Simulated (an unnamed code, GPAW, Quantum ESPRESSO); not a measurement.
# TiSi2: valence-band photoemission, part 2 of 8

What would valence photoemission of TiSi2 look like, and what sets its shape?

unnamed code, Quantum ESPRESSO 7.5 and GPAW 26.7.0; DFT, PBE, plane-wave PAW, default files, scalar-relativistic (the session's first sound run).

So far. Step 2 (Self-consistent run, DOS and bands): At the Fermi level the DOS is 2.18 states/eV a cell, and on the broadened curves Ti 3d holds 70 % of the total there.

The database entry behind the starting cell is an old determination (1939), so it need not match the best structure at ambient conditions.

### Step 3. With PBEsol

This step: DFT, PBEsol, plane-wave PAW, default files, scalar-relativistic (unnamed code).

The run is repeated with PBEsol on the same cell, to see how much the levels hang on the functional.

input.yaml

```yaml
crystal:
  lattice:
    - [0.0, 4.118, 4.2615]
    - [2.3865, 0.0, 4.2615]
    - [2.3865, 4.118, 0.0]
  atoms:
    - { symbol: Ti, position: [0.5, 0.5, 0.5] }
    - { symbol: Ti, position: [0.75, 0.75, 0.75] }
    - { symbol: Si, position: [0.833, 0.167, 0.833] }
    - { symbol: Si, position: [0.167, 0.833, 0.167] }
    - { symbol: Si, position: [0.417, 0.083, 0.417] }
    - { symbol: Si, position: [0.083, 0.417, 0.083] }
kpoints:
  mp_grid: { grid: [10, 10, 10] }
  band_path:
    path:
      - [[0.0, 0.0, 0.0], [0.5, 0.0, 0.5], [1.0, 0.5, 0.5], [0.5, 0.5, 0.0], [0.0, 0.0, 0.0], [0.0, 0.412367, 0.412367]]
      - [[1.0, 0.587633, 0.587633], [1.0, 0.5, 0.5]]
      - [[0.5, 0.0, 0.5], [0.5, 0.244441, 0.744441]]
      - [[0.5, 0.755559, 0.255559], [0.5, 0.5, 0.0]]
      - [[0.0, 0.0, 0.0], [0.5, 0.5, 0.5]]
    npoints: 10
scf:
  occupations: { method: fermi_dirac, width: 0.05 }
  n_extra_bands: 16
hamiltonian:
  xc: pbesol
  pseudopotentials: { kind: paw }
output:
  forces: true
  stress: true
  dos:
    projected: true
    de: 0.05
    e_range: [-30, 12]
    nscf_kmesh: { grid: [16, 16, 16] }
  fatbands: true
```

Run with:

```console
$ dft run input.yaml --threads 2 --pin off --max-ram 6144MiB --backend cpu --events-out ev --progress --plain --runs-dir out
```

Numbers of over 12 decimals in the logs are rounded to 6 here.

What it wrote:

```text
[...]
Crystal: 6 atoms, lattice volume = 83.761 Å³
Basis set: ecut = 420 eV, 1617 PW (Γ), exchange–correlation on 80×72×64 points (8 copies of the dense FFT grid, shifted against one another)
Bands: 36, of which v1, the nominal top of the filled ones, is band 20 counted from 1 (19 counted from 0)
Symmetry: 8 space group operations
[...]
k-points: 171 of 1000
[...]
SCF iter   1: F=—  HF=-7437.788730 eV  |F-HF|=—  |Δ(HF+E_count)|=         —  Δρ=4.07e-3  dr2=2.00e-2  ethr=1.77e-3  ⟨swp⟩=5.0  Hψ=27603  notcnv=0  defer=273
[...]
SCF iter   6: F=-7437.784103 eV  HF=-7437.784103 eV  |F-HF|=1.16e-9  |Δ(HF+E_count)|=   2.59e-8  Δρ=1.95e-6  dr2=3.06e-9  ethr=2.50e-10  ⟨swp⟩=8.6  Hψ=26377  notcnv=0
SCF 1 converged in 6 iterations: F = -7437.784103 eV  dr2 = 3.06e-9
[...]
NSCF: frozen V_eff on 95 k-points
[...]
SCF converged after 6 iterations
Free energy (F): -7437.784103 eV
[...]
Internal energy: -7437.767086 eV  (E = F + TS)
E sigma→0 (E₀):  -7437.775594 eV
Entropy (-TS):   -0.017016 eV (-2.836 meV/atom)
Fermi energy:    12.575104 eV
[...]
--- Forces (eV/Å), atoms counted from 1 ---
  atom   1  Ti     0.00000000     0.00000000     0.00000000
  atom   2  Ti     0.00000000     0.00000000     0.00000000
  atom   3  Si     0.00000000     0.17268437     0.00000000
  atom   4  Si     0.00000000    -0.17268437     0.00000000
  atom   5  Si     0.00000000    -0.17268437     0.00000000
  atom   6  Si     0.00000000     0.17268437     0.00000000
  max |Σ_I F_I| component: 0.00e0 eV/Å
--- Stress (GPa, compression-positive) ---
       -1.047021       0.000000       0.000000
        0.000000      -2.244782       0.000000
        0.000000       0.000000      -1.983576
  P = ⅓ Tr σ = -1.7585 GPa (-17.585 kbar)
--- Band table (eV; the first three rows and the last of 171) ---
  k-point 0: bands = [... 16 lower, 10.3294, 10.6503, 10.8693, 11.0770, 11.6352, 14.5994, 15.7878, 15.9010, ... 12 higher]
  k-point 1: bands = [... 16 lower, 10.1718, 10.5944, 11.1160, 11.2498, 11.6138, 14.4914, 15.6630, 15.7379, ... 12 higher]
  k-point 2: bands = [... 16 lower, 10.6217, 10.8415, 11.3214, 11.4300, 11.9052, 14.1828, 15.3493, 15.4844, ... 12 higher]
  k-point 170: bands = [... 16 lower, 10.9825, 10.9825, 11.5389, 11.5389, 13.3824, 13.3824, 15.8186, 15.8186, ... 12 higher]
```

The job ended after 54 s (2 threads of Arm Neoverse V1, shared host; peak memory 1 GiB; 1.8 min of CPU time).

Numbers from this step:

```
free energy                                    : -7437.7841 eV
energy at zero smearing                        : -7437.7756 eV
smearing term TS                               : 0.01702 eV
Fermi energy                                   : 12.58 eV
pressure                                       : -1.758 GPa
share of occupied states in no projected shell : 0.0182 of the occupied states in the window
DOS at the Fermi level                         : 2.180 states/eV/cell
```

The electronic bands at the labelled points (eV, zero at the Fermi level; # counts the bands kept):

```tsv
point	#9	#10	#11	#12	#13	#14	#15	#16
Γ	-2.25	-1.93	-1.71	-1.50	-0.94	2.02	3.21	3.32
halfway	-1.85	-1.52	-1.46	-1.31	-1.15	1.62	2.94	3.10
Y	-2.41	-2.41	-0.86	-0.86	1.27	1.27	3.30	3.30
halfway	-1.10	-1.10	-0.73	-0.73	0.97	0.97	2.65	2.65
T	-1.26	-1.26	-0.66	-0.66	0.92	0.92	2.29	2.29
halfway	-1.32	-1.32	-0.55	-0.55	0.78	0.78	2.05	2.05
Z	-1.59	-1.59	-1.04	-1.04	0.81	0.81	3.24	3.24
halfway	-1.76	-1.65	-1.62	-1.35	-1.10	1.41	3.17	3.21
Γ	-2.25	-1.93	-1.71	-1.50	-0.94	2.02	3.21	3.32
halfway	-2.12	-0.34	-0.23	0.07	0.12	1.56	1.68	2.06
Σ0	-1.38	-0.44	0.01	0.08	0.82	0.99	1.83	2.58
jump to U0	-1.38	-0.44	0.01	0.08	0.82	0.99	1.83	2.58
halfway	-1.03	-0.84	-0.59	-0.28	0.90	0.95	2.06	2.50
T	-1.26	-1.26	-0.66	-0.66	0.92	0.92	2.29	2.29
jump to Y	-2.41	-2.41	-0.86	-0.86	1.27	1.27	3.30	3.30
halfway	-1.55	-1.55	-1.18	-1.18	1.35	1.35	2.80	2.80
C0	-1.73	-1.73	-1.34	-1.34	1.40	1.40	2.15	2.15
jump to A0	-1.73	-1.73	-1.34	-1.34	1.40	1.40	2.15	2.15
halfway	-1.75	-1.75	-1.18	-1.18	1.24	1.24	1.85	1.85
Z	-1.59	-1.59	-1.04	-1.04	0.81	0.81	3.24	3.24
jump to Γ	-2.25	-1.93	-1.71	-1.50	-0.94	2.02	3.21	3.32
halfway	-1.79	-1.42	-1.22	-1.02	-0.36	1.41	2.66	2.74
L	-1.98	-1.09	-0.05	0.17	1.04	1.36	1.78	2.26
```

Of the projections kept (Ti s, Ti d, Si s, Si p, not projected), the largest for each band there; the rest of the weight can lie on other orbitals:

```tsv
point	#9	#10	#11	#12	#13	#14	#15	#16
Γ	Si p 0.55	Si p 0.95	Si p 0.74	Si p 0.66	Ti d 0.81	Ti d 0.98	Ti d 0.65	Ti d 0.43
Y	Si p 0.81	Si p 0.81	Ti d 0.74	Ti d 0.74	Ti d 0.80	Ti d 0.80	Ti d 0.69	Ti d 0.69
T	Ti d 0.56	Ti d 0.56	Ti d 0.61	Ti d 0.61	Ti d 0.75	Ti d 0.75	Ti d 0.59	Ti d 0.59
Z	Si p 0.74	Si p 0.74	Ti d 0.72	Ti d 0.72	Ti d 0.64	Ti d 0.64	Ti d 0.58	Ti d 0.58
Γ	Si p 0.55	Si p 0.95	Si p 0.74	Si p 0.66	Ti d 0.81	Ti d 0.98	Ti d 0.65	Ti d 0.43
Σ0	Si p 0.50	Ti d 0.71	Ti d 0.70	Ti d 0.78	Ti d 0.75	Ti d 0.84	Si p 0.49	Ti d 0.82
```

Maxima picked by a test of local sharpness, so broad peaks and shoulders can be missing; peaks within 0.45 eV of a curve's cut are left out. Valence peaks, by row:

```tsv
photon energy (eV)	binding energy (eV)	height (% of the maximum within 13 eV)	main shell	its share (%)
21.2	1.1	100	Ti 3d	95.27
150	7.9	14.91	Si 3s	38.13
150	6	16.16	Ti 3d	40.8
150	1.15	100	Ti 3d	84.48
900	10.35	41.31	Si 3s	79.97
900	8	55.89	Si 3s	75.68
900	6.1	53.68	Si 3s	71.19
900	1.25	100	Ti 3d	53.36
1487	10.35	65.86	Si 3s	84.02
1487	8.05	85.93	Si 3s	82.55
1487	6.15	80.84	Si 3s	79.43
1487	1.3	100	Ti 3d	40.32
5950	10.4	80.75	Si 3s	86.97
5950	8.05	100	Si 3s	90.11
5950	6.15	91.89	Si 3s	88.77
5950	3.7	64.06	Si 3s	70.84
5950	2.9	64.08	Si 3s	69.13
```

Spectra as before, but with a recipe of its own (widths, and in some runs the light), which changes peak heights and what is resolved: Gaussian 0.35 eV, Lorentzian 0.2 eV plus 0.08 times the binding energy, unpolarised light, analyser at 60°, Fermi edge at 20 K; some photon energies differ too.

The two runs compared:

```tsv
quantity	this run	base run	difference
DOS at the Fermi level (states/eV/cell)	2.1801	2.1794	7.0e-4
```

### Step 4. A coarser DOS mesh

This step: DFT, PBE, plane-wave PAW, default files, scalar-relativistic (unnamed code).

A coarser mesh is cheaper; this run shows what it does to the DOS. The DOS is also smeared by Gaussians here, in place of tetrahedra.

input.yaml, the sections that differ from step 3:

```yaml
kpoints:
  mp_grid: { grid: [10, 10, 10] }
hamiltonian:
  xc: pbe
  pseudopotentials: { kind: paw }
output:
  forces: true
  stress: true
  dos:
    projected: true
    de: 0.05
    e_range: [-30, 12]
    nscf_kmesh: { grid: [6, 6, 6] }
    method: { smearing: { sigma: 0.3, scheme: gaussian } }
# crystal, scf: as in step 3
```

What it wrote:

```text
[...]
Crystal: 6 atoms, lattice volume = 83.761 Å³
Basis set: ecut = 420 eV, 1617 PW (Γ), exchange–correlation on 80×72×64 points (8 copies of the dense FFT grid, shifted against one another)
Bands: 36, of which v1, the nominal top of the filled ones, is band 20 counted from 1 (19 counted from 0)
Symmetry: 8 space group operations
[...]
k-points: 171 of 1000
[...]
SCF iter   1: F=—  HF=-7545.914463 eV  |F-HF|=—  |Δ(HF+E_count)|=         —  Δρ=4.12e-3  dr2=2.05e-2  ethr=1.77e-3  ⟨swp⟩=5.0  Hψ=27587  notcnv=0  defer=264
[...]
SCF iter   6: F=-7545.912146 eV  HF=-7545.912146 eV  |F-HF|=5.54e-10  |Δ(HF+E_count)|=   7.95e-9  Δρ=1.84e-6  dr2=2.19e-9  ethr=2.50e-10  ⟨swp⟩=8.1  Hψ=26120  notcnv=0
SCF 1 converged in 6 iterations: F = -7545.912146 eV  dr2 = 2.19e-9
[...]
SCF converged after 6 iterations
Free energy (F): -7545.912146 eV
[...]
Internal energy: -7545.895164 eV  (E = F + TS)
E sigma→0 (E₀):  -7545.903655 eV
Entropy (-TS):   -0.016982 eV (-2.830 meV/atom)
Fermi energy:    12.671599 eV
[...]
--- Forces (eV/Å), atoms counted from 1 ---
  atom   1  Ti     0.00000000     0.00000000     0.00000000
  atom   2  Ti     0.00000000     0.00000000     0.00000000
  atom   3  Si     0.00000000     0.20227023     0.00000000
  atom   4  Si     0.00000000    -0.20227023     0.00000000
  atom   5  Si     0.00000000    -0.20227023     0.00000000
  atom   6  Si     0.00000000     0.20227023     0.00000000
  max |Σ_I F_I| component: 5.55e-17 eV/Å
--- Stress (GPa, compression-positive) ---
        3.004480       0.000000       0.000000
        0.000000       1.732959       0.000000
        0.000000       0.000000       2.132909
  P = ⅓ Tr σ = 2.2901 GPa (22.901 kbar)
--- Band table (eV; the first three rows and the last of 171) ---
  k-point 0: bands = [... 16 lower, 10.4246, 10.7242, 10.9527, 11.1660, 11.7377, 14.6951, 15.8807, 15.9789, ... 12 higher]
  k-point 1: bands = [... 16 lower, 10.2548, 10.6734, 11.2060, 11.3403, 11.7154, 14.5874, 15.7467, 15.8264, ... 12 higher]
  k-point 2: bands = [... 16 lower, 10.7069, 10.9301, 11.4146, 11.5264, 12.0020, 14.2792, 15.4357, 15.5739, ... 12 higher]
  k-point 170: bands = [... 16 lower, 11.0655, 11.0655, 11.6385, 11.6385, 13.4792, 13.4792, 15.9023, 15.9023, ... 12 higher]
```

The job ended after 18 s (2 threads; peak memory 0.66 GiB; 36 s of CPU time).

This step gave:

```yaml
free_energy: -7545.9121 eV
energy_at_zero_smearing: -7545.9037 eV
smearing_term_ts: 0.01698 eV
fermi_energy: 12.67 eV
pressure: 2.290 GPa
share_of_occupied_states_in_no_projected_shell: 0.0181 of the occupied states in the window
dos_at_the_fermi_level: 1.754 states/eV/cell
```

Side by side:

```tsv
quantity	this run	base run	difference
DOS at the Fermi level (states/eV/cell)	1.7541	2.1794	-0.425
```

(Continued in part 3 of 8.)

[Logs are printed without paths, hosts, clocks, repeated set-up lines and the standing remarks that a program may print on its own settings, such as how far it seeks lower states.]

[Hosts, paths, dates, database ids (printed as entryN), source tags and the programs' standing remarks are cut or masked in the printed files.]

[Maps of the electrostatic potential energy from the unnamed code leave out the sawtooth potential of an applied field or a dipole correction, so their vacuum need not be flat; work functions include it.]

[Peak lists hold at most the 14 tallest peaks of each spectrum; further lines can be left out.]
